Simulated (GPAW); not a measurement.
The K K edge of atom 2 in KCaF3 (Pm-3m), with 12 F at 3.17 Å (cuboctahedral, site symmetry m-3m), was computed in 2 ways: full core hole (charged cell) and no core hole. Program and functional: GPAW, LDA, Gaussian full width 0.9 eV up to 4 eV, rising linearly to 3.5 eV at 25 eV; cells of 5 and 10 atoms (the run without a hole in the smaller).

Each run is counted from its own lowest empty level or Fermi level and scaled to a mean of 1 over its first 20 eV.

```tsv
E (eV)	run 1	run 2
-2.0	0.00	0.00
-1.5	0.00	0.00
-1.0	0.00	0.00
-0.5	0.00	0.00
0.0	0.01	0.01
0.5	0.04	0.04
1.0	0.10	0.12
1.5	0.16	0.15
2.0	0.31	0.09
2.5	0.44	0.34
3.0	1.02	1.21
3.5	1.79	2.11
4.0	1.77	3.41
4.5	0.93	3.08
5.0	0.29	1.31
5.5	0.31	0.51
6.0	0.61	0.44
6.5	1.17	0.76
7.0	1.64	1.35
7.5	1.98	1.88
8.0	2.42	2.07
8.5	2.81	2.12
9.0	2.75	2.04
9.5	2.14	1.60
10.0	1.37	0.99
10.5	0.84	0.55
11.0	0.61	0.38
11.5	0.51	0.36
12.0	0.46	0.38
12.5	0.47	0.39
13.0	0.53	0.40
13.5	0.59	0.41
14.0	0.63	0.45
14.5	0.66	0.52
15.0	0.71	0.61
15.5	0.80	0.71
16.0	0.92	0.83
16.5	1.03	0.95
17.0	1.11	1.06
17.5	1.15	1.15
18.0	1.15	1.19
18.5	1.11	1.19
19.0	1.06	1.14
19.5	1.00	1.09
20.0	0.94	1.02
20.5	0.87	0.96
21.0	0.80	0.90
21.5	0.74	0.85
22.0	0.72	0.83
22.5	0.74	0.85
23.0	0.80	0.91
23.5	0.89	1.01
24.0	1.02	1.13
24.5	1.16	1.27
25.0	1.33	1.42
25.5	1.51	1.56
26.0	1.67	1.68
26.5	1.80	1.75
27.0	1.87	1.75
27.5	1.87	1.67
28.0	1.82	1.54
28.5	1.74	1.39
29.0	1.64	1.24
29.5	1.55	1.12
30.0	1.47	1.02
30.5	1.40	0.95
31.0	1.34	0.89
31.5	1.29	0.84
```

**Question.** Which run is which?

Run 1: no core hole (area from −2 to 6 eV 3.7, main maxima 3.7 eV (1.89), 8.7 eV (2.86), 17.7 eV (1.15) and 27.3 eV (1.88)). Run 2: full core hole (charged cell) (area from −2 to 6 eV 6.3, main maxima 4.2 eV (3.63), 8.6 eV (2.12), 18.2 eV (1.20) and 26.7 eV (1.76)). With each curve scaled to its own mean, the area from −2 to 6 eV with the hole is 6.3 against 3.7, and the centre of weight from −1 to 20 eV moves by -0.6 eV: the hole pulls the absorber's empty states down.

What the underlying runs cost (GPAW, LDA, KCaF3, cutoff 500 eV), all on 4 MPI ranks of AMD EPYC 9R14 (Zen 4), shared host:

| run | atoms | k-mesh | spectrum's k-mesh | empty bands | core hole | wall time |
| --- | --- | --- | --- | --- | --- | --- |
| SCF | 5 | 6×6×6 | – | – | – | 6.5 s |
| core-level spectrum | 5 | 6×6×6 | 5×5×5 | 57 | – | 9.5 s |
| core-level spectrum | 10 | 4×4×4 | 5×5×5 | 110 | FCH | 30 s |

[Banner, clock and machine lines of the logs are left out without a mark of their own.]

[Logs are printed without paths, hosts, clocks, repeated set-up lines and the standing remarks that a program may print on its own settings, such as how far it seeks lower states.]

[Hosts, paths, dates, database ids (printed as entryN), source tags and the programs' standing remarks are cut or masked in the printed files.]

[Lists of maxima count a maximum above −3 eV only where it reaches 4 % of the highest in the window and stands out from its surroundings by 2 % of it (1.5 % where it reaches 55 %); shoulders and weaker maxima are passed over, and of the rest the first, up to two pre-edge ones and the few strongest are named.]
